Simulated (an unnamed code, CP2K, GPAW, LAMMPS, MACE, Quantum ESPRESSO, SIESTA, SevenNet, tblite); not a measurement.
**Glassy 83P2O5-8BaO-8K2O (mol %) (75 atoms): other programs against plane waves**

Aim: forces, pressure of glassy 83P2O5-8BaO-8K2O (mol %) (75 atoms) at one geometry, from other programs and methods, against plane-wave PBE.

Results are calculated, not measured.

**1. The structure**

The cell holds 75 atoms (20 P, 1 Ba, 2 K and 52 O), with edges of 10.14, 10.14 and 10.14 Å. Recipe: 75 atoms (20 P, 1 Ba, 2 K, 52 O) placed at random at 2.53 g/cm³, melted at 4000 K for 10 ps at fixed volume with the Morse and Coulomb pair potential with partial charges (Pedone, Malavasi, Menziani, Cormack and Segre, J. Phys. Chem. B 110, 11780 (2006)). Quenched from 4000 K to 300 K at 20 K/ps and fixed volume, held 10 ps at zero pressure. The density is 2.66 g/cm³.

**2. The reference input**

Quantum ESPRESSO 7.5: Kohn-Sham DFT, PBE, SSSP efficiency 1.3.0 pseudopotentials, plane waves. Its input, pw.in:

```
&control
  calculation = 'scf'
  pseudo_dir = './pseudo'
  outdir = './tmp'
  disk_io = 'none'
  tprnfor = .true.
  tstress = .true.
/
&system
  ibrav = 0
  nat = 75
  ntyp = 4
  ecutwfc = 60
  ecutrho = 480
  nosym = .true.
  occupations = 'smearing'
  smearing = 'fd'
  degauss = 0.003675
/
&electrons
  conv_thr = 3.8e-07
  electron_maxstep = 100
  mixing_beta = 0.4
  mixing_mode = 'plain'
  diagonalization = 'david'
/
ATOMIC_SPECIES
P 30.974 P.upf
Ba 137.327 Ba.upf
K 39.098 K.upf
O 15.999 O.upf
CELL_PARAMETERS angstrom
10.13964 0.00000 0.00000
0.00000 10.13964 0.00000
0.00000 0.00000 10.13964
ATOMIC_POSITIONS crystal
P 0.08868 0.61468 0.60758
P 0.64453 0.10843 0.87626
P 0.27822 0.12003 0.08374
P 0.81104 0.59114 0.48666
[... 69 atom lines left out ...]
O 0.16316 0.67647 0.16614
O 0.64362 0.04617 0.22398
K_POINTS gamma
```

```console
$ OMP_NUM_THREADS=1 mpirun -np 4 pw.x -in pw.in > output.txt
```

Wall time 4.2 min (4 MPI ranks of Arm Neoverse V1, shared host); peak memory 3.2 GiB; 17 min of CPU time.

It converged with an r.m.s. force component of 1.5 eV/Å and a pressure of 3.1 GPa.

**3. The other programs**

- CP2K 2026.2: Gaussian basis with GTH pseudopotentials and a plane-wave density; labels give functional, basis (MOLOPT sets; SR short-range, UZH the newer set with its own potentials), grid cutoff/relative cutoff and solver (OT: orbital transformation; TRS4, TC2, SIGN: linear-scaling purification with its sparsity filter), or its built-in tight binding.
- GPAW 26.7.0: PAW with atomic orbitals (LCAO), plane waves or a real-space grid of spacing h.
- MACE: machine-learned potential, published weights.
- SIESTA 5.4.2: numerical atomic orbitals, whose automatically made sets are far from complete, with PseudoDojo norm-conserving potentials that we converted to its format (checked against plane waves on the same files for H, C, O, Si, Ge and Ca alone); labels give functional, basis size, energy shift and mesh cutoff.
- SevenNet: machine-learned potential, published weights.
- tblite 0.8.0: extended tight binding, driven from Python.

All use the same cell and atoms, and the electronic-structure runs the same k-mesh.

**4. Side by side**

Differences are against the reference: forces as r.m.s. over components, share as that over the reference's r.m.s. force, slope as the fitted ratio of a run's forces to the reference's.

```
                                                         run  Δ force, r.m.s. (meV/Å)  share (%)  slope  Δ pressure (GPa)  cores  CPU time  memory (GiB)
                                                   reference                        -          -      -                 -      4    17 min           3.2
        CP2K PBE, DZVP-MOLOPT-SR, 600/50 Ry, diagonalisation                      199       13.0  1.059             0.905      2         -             -
              CP2K PBE, DZVP-UZH, 600/50 Ry, diagonalisation                      142       9.29  1.034             0.474      4         -             -
CP2K PBE, SZV-MOLOPT-SR, 600/50 Ry, diagonalisation (coarse)                     3092        202  0.993              45.8      1         -             -
                                GPAW PBE, LCAO dzp, h 0.18 Å                      471       30.8  1.069                 -      1         -             -
                   GPAW PBE, LCAO sz(dzp), h 0.18 Å (coarse)                     3118        204  0.887                 -      1         -             -
                                 MACE MP-0b2 small potential                      446       29.1  0.887            -0.985      1         -             -
        SIESTA PBE, DZP, shift 0.01 Ry, mesh 100 Ry (coarse)                      272       17.8  1.071              2.52      1         -             -
                 SIESTA PBE, DZP, shift 0.01 Ry, mesh 500 Ry                      269       17.5  1.071              2.42      2         -             -
        SIESTA PBE, SZP, shift 0.01 Ry, mesh 500 Ry (coarse)                      835       54.5  1.258              12.4      2         -             -
                                        SevenNet 0 potential                      290       18.9  0.942             -1.10      1         -             -
                                     SevenNet l3i5 potential                      239       15.6  0.957             -1.09      1         -             -
                                             tblite GFN1-xTB                      676       44.2  1.046             0.503      1         -             -
```

Rows marked coarse were listed beforehand as settings not expected to be converged; some can still land near the reference.

Runs without a result: CP2K GFN1-xTB, diagonalisation (not converged).

CPU time is summed over cores on shared hosts, so it is rough.

**5. Findings**

Forces lie from 9.3 % (CP2K PBE, DZVP-UZH, 600/50 Ry, diagonalisation) to 204 % (GPAW PBE, LCAO sz(dzp), h 0.18 Å, coarse) of the reference's r.m.s. force of 1.5 eV/Å away from it. The PBE runs in local orbitals, coarse settings apart, differ by 9.3 % (CP2K PBE, DZVP-UZH, 600/50 Ry, diagonalisation) to 31 % (GPAW PBE, LCAO dzp, h 0.18 Å); basis, grid and potentials can all enter. Tight binding differs by 44 % (tblite GFN1-xTB); it is another model, with fitted parameters of its own, and the xTB methods hold dispersion. Machine-learned potentials differ by 16 % (SevenNet l3i5 potential) to 29 % (MACE MP-0b2 small potential); they were trained on other programs' data.

Runs with settings chosen to be coarse differ by 18 % (SIESTA PBE, DZP, shift 0.01 Ry, mesh 100 Ry) to 204 % (GPAW PBE, LCAO sz(dzp), h 0.18 Å), their programs' other errors included. From SIESTA PBE, DZP, shift 0.01 Ry, mesh 100 Ry to the finer SIESTA PBE, DZP, shift 0.01 Ry, mesh 500 Ry the share goes from 17.8 to 17.5 %, so the grid isn't what parts these runs from the reference. Pressures at PBE, coarse settings apart, lie +0.47 to +2.42 GPa from the reference's. A pressure off by over 25 GPa (CP2K PBE, SZV-MOLOPT-SR, 600/50 Ry, diagonalisation) is no usable stress for this cell.

Caveats: Periodic xTB results under one method name differ between programs and library versions. The reference's pressure holds the uncorrected Pulay stress of its 60 Ry basis, so small pressure differences may be the reference's own error. In our tests on small cells the SSSP efficiency potentials stood apart from two norm-conserving sets, for C–F bonds most and for P–O bonds less, so differences from this reference needn't be the other run's error. Machine-learned potentials mimic data converged in k, so the reference's own k-point error enters their differences. The quench rate of 20 K/ps is many orders above laboratory rates, so the cell is likely richer in defects and strain than a real sample. The network of bonds at the start is that of the classical potential that made the cell, and needn't be the one that DFT or experiment would give. The reference's stress is far from hydrostatic: its diagonal is 0.6, 2.3, 6.3 GPa, compression counted positive. The electronic-structure runs sample only Γ, in a cell whose shortest periodic width is 10 Å. Spin–orbit coupling is left out, which matters for the levels of the heavy elements. Where levels are smeared, the DFT runs use Fermi–Dirac occupations at 580 K (0.05 eV), and energies are free energies. The reference's cutoffs and mesh weren't converged further here.

[Logs are printed without paths, hosts, clocks, repeated set-up lines and the standing remarks that a program may print on its own settings, such as how far it seeks lower states.]

[Hosts, paths, dates, database ids (printed as entryN), source tags and the programs' standing remarks are cut or masked in the printed files.]

[Cells were taken only where this reference lay near another plane-wave run.]
